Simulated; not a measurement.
# ZrO2 (Pca2_1): N_O, q = 0

Wanted: the geometry of N_O at charge 0 in ZrO2 (Pca2_1), and the states that it brings. We take a cell of 96 host atoms with 1 O taken out and 1 N put in.

Method: plane-wave PAW DFT, PBEsol; relaxation and single points of a defect supercell.

### 1. Starting point

The cell holds 96 atoms: 32 Zr, 63 O and 1 N. Cell: a = 10.514 Å, b = 11.386 Å, c = 10.141 Å, α = 90.0°, β = 90.0°, γ = 62.5°. It derives from ZrO2 (space group Pca2_1). Nearest the centre at fractional (0.549, 0.535, 0.554): N93 at 0.00 Å, Zr79 at 2.03 Å, Zr77 at 2.15 Å, Zr4 at 2.15 Å, O91 at 2.53 Å, O42 at 2.72 Å, O90 at 2.72 Å, O48 at 2.81 Å.

Known beforehand: the electronic dielectric constant, (5.41, 5.73, 5.43), and the static one, (22.67, 29.02, 27.41), computed on the host (DFPT, PBEsol).

The cell's shortest repeat is 10.1 Å.

The total moment is held at 1 μB.

### 2. Relaxing the atoms, PBEsol

Each atom starts 0.05 Å or so off its site in a random direction. Forces are taken at one point at (¼, ¼, ¼). The electron count is odd, so at least one spin is unpaired; this run locks the moment at 1 μB.

Input file q0_M1.relax/input.yaml:

```yaml
crystal:
  lattice:
    - [5.25687232, 0.0, 0.0]
    - [5.25687232, 10.1001496, 0.0]
    - [0.0, 0.0, 5.07055471]
  atoms:
    - { symbol: Zr, position: [0.16486166, 0.86641349, 0.74732522] }
    - { symbol: Zr, position: [0.66486166, 0.36641349, 0.74732522] }
    - { symbol: Zr, position: [0.39768863, 0.13358651, 0.74732522] }
    - { symbol: Zr, position: [0.89768863, 0.63358651, 0.74732522] }
    - { symbol: Zr, position: [0.33513834, 0.63358651, 0.24732522] }
    - { symbol: Zr, position: [0.83513834, 0.13358651, 0.24732522] }
    - { symbol: Zr, position: [0.10231137, 0.36641349, 0.24732522] }
    - { symbol: Zr, position: [0.60231137, 0.86641349, 0.24732522] }
    - { symbol: O, position: [0.500915, 0.73094175, 0.50007719] }
    - { symbol: O, position: [1.000915, 0.23094175, 0.50007719] }
    - { symbol: O, position: [0.40211746, 0.96502243, 0.60859858] }
    - { symbol: O, position: [0.90211746, 0.46502243, 0.60859858] }
    - { symbol: O, position: [0.33216231, 0.53497757, 0.60859858] }
    - { symbol: O, position: [0.83216231, 0.03497757, 0.60859858] }
    - { symbol: O, position: [0.4627985, 0.26905825, 0.50007719] }
    - { symbol: O, position: [0.9627985, 0.76905825, 0.50007719] }
    - { symbol: O, position: [0.16783769, 0.96502243, 0.10859858] }
    - { symbol: O, position: [0.66783769, 0.46502243, 0.10859858] }
    - { symbol: O, position: [-0.000915, 0.76905825, 7.719e-05] }
    - { symbol: O, position: [0.499085, 0.26905825, 7.719e-05] }
    - { symbol: O, position: [0.09788254, 0.53497757, 0.10859858] }
    - { symbol: O, position: [0.59788254, 0.03497757, 0.10859858] }
    - { symbol: O, position: [0.0372015, 0.23094175, 7.719e-05] }
    - { symbol: O, position: [0.5372015, 0.73094175, 7.719e-05] }
  supercell: [2, 1, 2]
  defects: [{ substitution: { at: 92, symbol: "N" } }]
basis:
  ecutwfc: 420
  xc_grid: 2
hamiltonian:
  xc: pbesol
  pseudopotentials: { kind: paw, paw: { folder: soft_1 }, xc_functional: pbe }
kpoints:
  mp_grid: { grid: [1, 1, 1], shift: [0.25, 0.25, 0.25] }
magnetization:
  spin_polarized: true
  initial_magnetization: 1
  spin_locking: { lock_magnetization: hard }
scf:
  occupations: { method: fixed }
  max_iter: 100
output:
  forces: true
  charged_corrections:
    epsilon: [5.41, 5.73, 5.43]
    static_epsilon: [22.67, 29.02, 27.41]
relax:
  f_tol: 0.02
  max_steps: 80
  random_displacement: { amplitude: 0.05, seed: 166 }
checkpoint:
  write: "../q0_M1.relax.run"
  compress: false
  write_wavefunctions: true
  write_every: 100000
```

Launch:

```sh
$ dft run input.yaml --threads 8 --pin off --max-ram 22609MiB --backend cpu --events-out ev --progress --plain --runs-dir out
```

Numbers of over 12 decimals in the logs are rounded to 6 here.

The program printed:

```text
[... repeated set-up lines and file paths are left out, and long positions are rounded to six places ...]
Engine: dft, aarch64-unknown-linux-gnu
Pseudopotentials: kind: paw
Pseudopotential: Zr, paw, valence charge 12, recommended cutoff 420 eV (normal), soft_1/Zr.paw
Pseudopotential: O, paw, valence charge 6, recommended cutoff 420 eV (normal), soft_1/O.paw
Pseudopotential: N, paw, valence charge 5, recommended cutoff 420 eV (normal), soft_1/N.paw
Functional definition: PBEsol
  exchange = pbesol_x
  correlation = pbesol_c
Crystal: 96 atoms, lattice volume = 1076.888 Å³
Basis set: ecut = 420 eV, 21045 PW (Γ), exchange–correlation on 144×160×144 points (8 copies of the dense FFT grid, shifted against one another)
Bands: 480, of which v1, the nominal top of the filled ones, is band 384 counted from 1 (383 counted from 0)
Symmetry: 1 space group operations
k-points: 1
Non-local potential: Zr, projectors of the file, l = 0: 3, l = 1: 2, l = 2: 2, l = 3: 1
Non-local potential: O, projectors of the file, l = 0: 2, l = 1: 2, l = 2: 1
Non-local potential: N, projectors of the file, l = 0: 2, l = 1: 2, l = 2: 1
PAW form: soft (Blöchl's): semilocal exchange-correlation on the pseudo side does not see the compensation charge
PAW frozen core: Zr, regenerated for the run's functional, and the local potential with it (the file was generated under x = pbe(κ = 0.804, μ = 0.219515), c = pbe(β = 0.066725))
PAW frozen core: O, regenerated for the run's functional, and the local potential with it (the file was generated under x = pbe(κ = 0.804, μ = 0.219515), c = pbe(β = 0.066725))
PAW frozen core: N, regenerated for the run's functional, and the local potential with it (the file was generated under x = pbe(κ = 0.804, μ = 0.219515), c = pbe(β = 0.066725))
PAW one-centre angular grid: Zr, 590 points (default); XC on 64 Gauss nodes
PAW one-centre angular grid: O, 110 points (default); XC on 64 Gauss nodes
PAW one-centre angular grid: N, 110 points (default); XC on 64 Gauss nodes
Initial density: superposition of atomic densities (chi_scale 0.1, normalization cell, long waves kept (reshape's long-wave potential 0.28 eV rms))
Starting moments: Σ|m| = 1 μB on 96 of 96 sites
Initial wavefunctions: pseudopotential atomic-orbital guess
Functional: x = pbesol(κ = 0.804, μ = 0.123457), c = pbesol(β = 0.046)
SCF iter   1: F=—  HF=-168004.311173 eV  |F-HF|=—  |Δ(HF+E_count)|=         —  Δρ=3.14e-2 (↑3.03e-2 ↓3.14e-2)  dr2=5.28e1  dr2_m=1.15e-1  M=1.000 μB ∫|m|=1.054 μB  β_m=0.30  ethr=3.10e-3  ⟨swp⟩=4.0  Hψ=2920  notcnv=0  defer=186
preconditioner: auto → Resta (q_TF=auto, 2.578 Å⁻¹)  ε∞=4.2  [insulator: Δε(μ)=0.118 eV  Ē_g=16.743 eV  n_scr=328 (ndim 8)  ℏωp=30.0 eV  f_vac=0.000  ε∞_Penn≈4.2]
spin=Collinear: Resta preconditioning applied to the charge; magnetization (m = ρ↑ − ρ↓) channel mixes plain (no charge-response kernel on spin).
SCF iter   2: F=—  HF=-167998.311390 eV  |F-HF|=—  |Δ(HF+E_count)|=    6.00e0  Δρ=2.08e-2 (↑2.03e-2 ↓2.08e-2)  dr2=1.97e1  dr2_m=5.13e-2  M=1.000 μB ∫|m|=1.066 μB  β_m=0.50  ethr=3.10e-3  ⟨swp⟩=2.5  Hψ=1422  notcnv=0  defer=187
SCF iter   3: F=—  HF=-167997.344074 eV  |F-HF|=—  |Δ(HF+E_count)|=   9.67e-1  Δρ=1.49e-2 (↑9.49e-3 ↓1.49e-2)  dr2=5.57e0  dr2_m=2.89e-1  M=1.000 μB ∫|m|=1.181 μB  β_m=0.58  ethr=2.57e-3  ⟨swp⟩=2.5  Hψ=1427  notcnv=0  defer=186
SCF iter   4: F=—  HF=-167996.823821 eV  |F-HF|=—  |Δ(HF+E_count)|=   5.20e-1  Δρ=6.64e-3 (↑6.64e-3 ↓6.05e-3)  dr2=1.10e0  dr2_m=9.74e-2  M=1.000 μB ∫|m|=1.144 μB  β_m=0.65  ethr=7.26e-4  ⟨swp⟩=2.5  Hψ=1311  notcnv=0  defer=184
SCF iter   5: F=—  HF=-167996.848762 eV  |F-HF|=—  |Δ(HF+E_count)|=   2.49e-2  Δρ=2.24e-3 (↑2.13e-3 ↓2.24e-3)  dr2=1.93e-1  dr2_m=9.18e-3  M=1.000 μB ∫|m|=1.132 μB  β_m=0.69  ethr=1.43e-4  ⟨swp⟩=2.5  Hψ=1432  notcnv=0  defer=189
SCF iter   6: F=—  HF=-167996.862414 eV  |F-HF|=—  |Δ(HF+E_count)|=   1.37e-2  Δρ=6.99e-4 (↑6.99e-4 ↓6.96e-4)  dr2=1.82e-2  dr2_m=5.76e-4  M=1.000 μB ∫|m|=1.133 μB  β_m=0.77  ethr=2.52e-5  ⟨swp⟩=2.5  Hψ=1225  notcnv=0  defer=189
SCF iter   7: F=—  HF=-167996.867718 eV  |F-HF|=—  |Δ(HF+E_count)|=   5.30e-3  Δρ=4.77e-4 (↑3.95e-4 ↓4.77e-4)  dr2=7.35e-3  dr2_m=1.11e-4  M=1.000 μB ∫|m|=1.128 μB  β_m=0.70  ethr=2.38e-6  ⟨swp⟩=2.5  Hψ=1280  notcnv=0  defer=189
SCF iter   8: F=—  HF=-167996.869579 eV  |F-HF|=—  |Δ(HF+E_count)|=   1.86e-3  Δρ=1.09e-4 (↑1.02e-4 ↓1.09e-4)  dr2=4.37e-4  dr2_m=1.57e-5  M=1.000 μB ∫|m|=1.125 μB  β_m=0.77  ethr=9.59e-7  ⟨swp⟩=2.0  Hψ=1405  notcnv=0  defer=189
SCF iter   9: F=—  HF=-167996.869718 eV  |F-HF|=—  |Δ(HF+E_count)|=   1.39e-4  Δρ=4.41e-5 (↑4.41e-5 ↓4.34e-5)  dr2=6.70e-5  dr2_m=2.54e-6  M=1.000 μB ∫|m|=1.124 μB  β_m=0.74  ethr=5.69e-8  ⟨swp⟩=2.0  Hψ=1223  notcnv=0  defer=189
SCF iter  10: F=—  HF=-167996.869726 eV  |F-HF|=—  |Δ(HF+E_count)|=   8.08e-6  Δρ=2.10e-5 (↑2.05e-5 ↓2.10e-5)  dr2=1.28e-5  dr2_m=6.90e-7  M=1.000 μB ∫|m|=1.124 μB  β_m=0.71  ethr=8.74e-9  ⟨swp⟩=2.0  Hψ=1293  notcnv=0  defer=189
SCF iter  11: F=-167996.869727 eV  HF=-167996.869728 eV  |F-HF|=3.79e-7  |Δ(HF+E_count)|=   1.39e-6  Δρ=7.23e-6 (↑4.46e-6 ↓7.23e-6)  dr2=1.33e-6  dr2_m=8.16e-8  M=1.000 μB ∫|m|=1.123 μB  ethr=1.30e-9  ⟨swp⟩=3.0  Hψ=2137  notcnv=0
SCF 1 converged in 11 iterations: F = -167996.869727 eV  dr2 = 1.33e-6
  greatest PAW one-centre occupation: 0.996 electrons in one spin orbital (limit 2), on the Zr atom at site 3 (counted from 0), in its partial waves of l = 0
relax step   1: F+E_penalty+E_count = -167996.86972749 eV  Δ(F+E_penalty+E_count) = +0.000e0 eV  max|allowed force component| = 1.622e0 eV/Å  Δτ_max = 0.0000 Å  (11 SCF iters, dr2 threshold 1.00e-5 eV, accepted)
[... the SCF cycles and remarks between the steps are left out from here to the last step ...]
relax step   2: F+E_penalty+E_count = -167998.35255473 eV  Δ(F+E_penalty+E_count) = -1.483e0 eV  max|allowed force component| = 8.862e-1 eV/Å  Δτ_max = 0.1224 Å  (6 SCF iters, dr2 threshold 1.00e-4 eV, accepted)
relax step   3: F+E_penalty+E_count = -167998.91718793 eV  Δ(F+E_penalty+E_count) = -5.646e-1 eV  max|allowed force component| = 1.759e-1 eV/Å  Δτ_max = 0.0577 Å  (6 SCF iters, dr2 threshold 4.91e-5 eV, accepted)
relax step   4: F+E_penalty+E_count = -167998.92506952 eV  Δ(F+E_penalty+E_count) = -7.882e-3 eV  max|allowed force component| = 3.821e-1 eV/Å  Δτ_max = 0.0400 Å  (7 SCF iters, dr2 threshold 1.93e-6 eV, accepted)
relax step   5: F+E_penalty+E_count = -167998.93315643 eV  Δ(F+E_penalty+E_count) = -8.087e-3 eV  max|allowed force component| = 4.100e-2 eV/Å  Δτ_max = 0.0271 Å  (6 SCF iters, dr2 threshold 9.13e-6 eV, accepted)
relax step   6: F+E_penalty+E_count = -167998.93343509 eV  Δ(F+E_penalty+E_count) = -2.787e-4 eV  max|allowed force component| = 2.125e-2 eV/Å  Δτ_max = 0.0055 Å  (6 SCF iters, accepted)
SCF iter   1: F=—  HF=-167998.931504 eV  |F-HF|=—  |Δ(HF+E_count)|=         —  Δρ=6.73e-5 (↑4.98e-5 ↓6.73e-5)  dr2=6.78e-5  dr2_m=8.08e-6  M=1.000 μB ∫|m|=1.123 μB  β_m=0.30  ethr=9.83e-8  ⟨swp⟩=4.5  Hψ=1817  notcnv=0  defer=182
SCF iter   2: F=—  HF=-167998.933528 eV  |F-HF|=—  |Δ(HF+E_count)|=   2.02e-3  Δρ=4.74e-5 (↑3.48e-5 ↓4.74e-5)  dr2=3.05e-5  dr2_m=4.40e-6  M=1.000 μB ∫|m|=1.123 μB  β_m=0.60  ethr=8.84e-9  ⟨swp⟩=2.0  Hψ=1409  notcnv=0  defer=181
SCF iter   3: F=—  HF=-167998.933528 eV  |F-HF|=—  |Δ(HF+E_count)|=   8.55e-7  Δρ=1.23e-5 (↑1.02e-5 ↓1.23e-5)  dr2=3.35e-6  dr2_m=1.85e-7  M=1.000 μB ∫|m|=1.123 μB  β_m=0.57  ethr=3.97e-9  ⟨swp⟩=2.0  Hψ=1488  notcnv=0  defer=181
SCF iter   4: F=—  HF=-167998.933528 eV  |F-HF|=—  |Δ(HF+E_count)|=   2.86e-7  Δρ=2.90e-6 (↑2.60e-6 ↓2.90e-6)  dr2=2.12e-7  dr2_m=1.38e-8  M=1.000 μB ∫|m|=1.123 μB  β_m=0.70  ethr=4.37e-10  ⟨swp⟩=2.0  Hψ=1223  notcnv=0  defer=181
iter 5 did not close the SCF: its close was put off for a magnetic moment that had not settled (scf_convergence_deferred on its scf_iter line)
SCF iter   5: F=-167998.933528 eV  HF=-167998.933528 eV  |F-HF|=1.71e-8  |Δ(HF+E_count)|=   2.47e-8  Δρ=1.20e-6 (↑9.32e-7 ↓1.20e-6)  dr2=3.62e-8  dr2_m=1.67e-9  M=1.000 μB ∫|m|=1.123 μB  β_m=0.69  ethr=1.30e-11  ⟨swp⟩=4.0  Hψ=2505  notcnv=0
SCF iter   6: F=-167998.933528 eV  HF=-167998.933528 eV  |F-HF|=2.50e-9  |Δ(HF+E_count)|=  1.16e-10  Δρ=5.14e-7 (↑4.39e-7 ↓5.14e-7)  dr2=6.63e-9  dr2_m=3.58e-10  M=1.000 μB ∫|m|=1.123 μB  ethr=4.72e-12  ⟨swp⟩=1.0  Hψ=2224  notcnv=0
SCF 7 converged in 6 iterations: F = -167998.933528 eV  dr2 = 6.63e-9
relax step   7: F+E_penalty+E_count = -167998.93352816 eV  Δ(F+E_penalty+E_count) = -9.307e-5 eV  max|allowed force component| = 3.920e-3 eV/Å  Δτ_max = 0.0024 Å  (6 SCF iters, accepted)
NSCF: frozen V_eff on 1 k-points
the band table was solved once a step of the walk had ended and its energy, with any forces and stress, was formed, with the checks that follow a solve (3963 applications of the Hamiltonian). They found nothing against the state; [...]
SCF converged after 6 iterations
Stability checked in part: among states of this total moment the steps that led to this state did not find it unstable. No probe was made; neither looks for a lower state of another moment (fixed_total_moment; see scf.lower_state_search)
Magnetization: 1.0000 μB (384.0000 up, 383.0000 down)
Absolute magnetization: 1.1256 μB (∫|ρ↑−ρ↓|, with the PAW one-centre terms)
Spin contamination: 0.0042 ħ² per cell (⟨S²⟩ above its minimum at these occupations)
Per-site moments (μB) at R_I (Å): [(0.000743301, 0.837741), (1.7773547266030847e-5, 0.839695), (1.0895748447573887e-5, 0.838820), [... 93 left out ...]
Free energy (F): -167998.933528 eV
Harris-Foulkes:  -167998.933528 eV  (|F-HF|=2.50e-9)
Internal energy: -167998.933528 eV  (E = F + TS)
E sigma→0 (E₀):  -167998.933528 eV
Fermi energy:    11.385925 (↑ 11.224666, ↓ 11.385925) eV
--- Per-component energies (eV) ---
  E_band       = -2408.058239
  E_kinetic    = 20913.785509
  E_local      = -36620.476919  (includes V_loc(G=0)·N_el)
  E_nonlocal   = 5703.939556
  E_hartree    = 12537.657380
  E_xc         = -9490.437791
  E_vxc        = -11706.326563  (∫ρ·V_xc dr)
  E_paw        = -103104.673292  (= ΣΔE_a)
  E_vpaw       = -5774.342359  (= ΣTr[D̂ρ^β])
  E_aug_tail   = 0.048974  (compensation charges beyond the density's cutoff)
  E_ewald      = -57946.331254
  E_core_change = 7.554309  (= ΣΔE_core)
  E_smearing   = -0.000000  (= −TS)
  E_closure    = 0.000000  (closes the sum)
  Σ components = -167998.933528   (vs F -167998.933528, Δ=0.00e0)
--- Forces (eV/Å), atoms counted from 1 ---
  atom   1  Zr     0.00129102    -0.00002724     0.00038191
  atom   2  Zr     0.00023316    -0.00058879     0.00011810
  [... 1 atom left out ...]
  atom   4  Zr     0.00385886     0.00235391     0.00274446
  [... 37 atoms left out ...]
  atom  42  O     -0.00160025     0.00097633     0.00003292
  [... 5 atoms left out ...]
  atom  48  O      0.00083212    -0.00092816     0.00012136
  [... 12 atoms left out ...]
  atom  61  O     -0.00060123     0.00007481     0.00123731
  [... 15 atoms left out ...]
  atom  77  Zr     0.00018848     0.00392055    -0.00248350
  [... 1 atom left out ...]
  atom  79  Zr    -0.00180443    -0.00242023     0.00039962
  [... 5 atoms left out ...]
  atom  85  O      0.00028444    -0.00004944    -0.00037403
  [... 4 atoms left out ...]
  atom  90  O     -0.00112145    -0.00053391     0.00034653
  atom  91  O      0.00103554     0.00065293    -0.00064410
  [... 1 atom left out ...]
  atom  93  N      0.00183447    -0.00059312    -0.00089767
  [... 3 atoms left out ...]
  max |Σ_I F_I| component: 2.01e-5 eV/Å
--- Band table (eV) ---
  k-point 0 ↑: bands = ["-36.2585", "-36.2462", "-36.2392", "-36.2348", [... 472 left out ...] "17.9327", "18.0265", "18.0723", "18.1136"]
  k-point 0 ↓: bands = ["-36.2579", "-36.2457", "-36.2388", "-36.2343", [... 472 left out ...] "17.9607", "18.0311", "18.0827", "18.1224"]
--- Relaxed structure (7 steps of the walk, 7 accepted, 0 SCFs on fresh bases) ---
  F+E_penalty+E_count = -167998.93352816 eV   max|allowed force component| = 3.920e-3 eV/Å
  atoms:
    - { symbol: Zr, position: [0.081846, 0.866978, 0.373908] }
    - { symbol: Zr, position: [0.331662, 0.366770, 0.373778] }
    [... 1 atom left out ...]
    - { symbol: Zr, position: [0.449347, 0.634103, 0.370349] }
    [... 37 atoms left out ...]
    - { symbol: O, position: [0.333453, 0.463753, 0.555759] }
    [... 5 atoms left out ...]
    - { symbol: O, position: [0.270871, 0.728694, 0.500584] }
    [... 12 atoms left out ...]
    - { symbol: O, position: [0.665423, 0.535191, 0.303823] }
    [... 15 atoms left out ...]
    - { symbol: Zr, position: [0.666383, 0.637959, 0.624386] }
    [... 1 atom left out ...]
    - { symbol: Zr, position: [0.551618, 0.360063, 0.625329] }
    [... 5 atoms left out ...]
    - { symbol: O, position: [0.667134, 0.538614, 0.810401] }
    [... 4 atoms left out ...]
    - { symbol: O, position: [0.829028, 0.466220, 0.554940] }
    - { symbol: O, position: [0.496970, 0.773216, 0.499526] }
    [... 1 atom left out ...]
    - { symbol: N, position: [0.550386, 0.533499, 0.554318] }
    [... 3 atoms left out ...]
```

Wall time 4.1 min (8 threads of Arm Neoverse V2, shared host); peak memory 5.6 GiB.

Relaxation path:

| step | energy less that of the first step (eV) | largest force component (eV/Å) |
| --- | --- | --- |
| 1 | 0.0000 | 1.6221 |
| 2 | -1.4828 | 0.8862 |
| 3 | -2.0475 | 0.1759 |
| 4 | -2.0553 | 0.3821 |
| 5 | -2.0634 | 0.0410 |
| 6 | -2.0637 | 0.0213 |
| 7 | -2.0638 | 0.0039 |

The atoms that moved most (Å, from the sites as typed, ahead of the random displacement, the mean shift of all atoms taken out):

| atom | dx | dy | dz | length |
| --- | --- | --- | --- | --- |
| Zr79 | -0.024 | -0.069 | 0.012 | 0.074 |
| O85 | 0.035 | 0.032 | 0.057 | 0.074 |
| Zr77 | 0.015 | 0.039 | 0.002 | 0.042 |
| O12 | -0.024 | 0.010 | -0.032 | 0.041 |
| O90 | -0.040 | 0.007 | 0.001 | 0.041 |
| Zr4 | 0.013 | 0.000 | -0.039 | 0.041 |
| O95 | -0.024 | -0.030 | -0.012 | 0.040 |
| O91 | -0.001 | 0.037 | -0.010 | 0.038 |

The largest force component ends at 0.0039 eV/Å, within the tolerance of 0.02 eV/Å. The energy fell by 2.06 eV, counted from the randomly displaced start.

Neighbours of N93 at the end:

| atom | distance (Å) |
| --- | --- |
| Zr79 | 2.096 |
| Zr77 | 2.179 |
| Zr4 | 2.190 |
| O91 | 2.580 |
| O90 | 2.664 |
| O42 | 2.740 |
| O48 | 2.800 |
| O92 | 2.802 |
| O61 | 2.817 |

[end of part 1 of 2]

[Logs are printed without paths, hosts, clocks, repeated set-up lines and the standing remarks that a program may print on its own settings, such as how far it seeks lower states.]

[Hosts, paths, dates, database ids (printed as entryN), source tags and the programs' standing remarks are cut or masked in the printed files.]

[A defect's name tells the site on which it was built; relaxed atoms can leave that site.]

[For some hosts the program warned that the k-mesh of the response run may be too coarse for force constants and the static dielectric constant; such warnings are not shown here.]
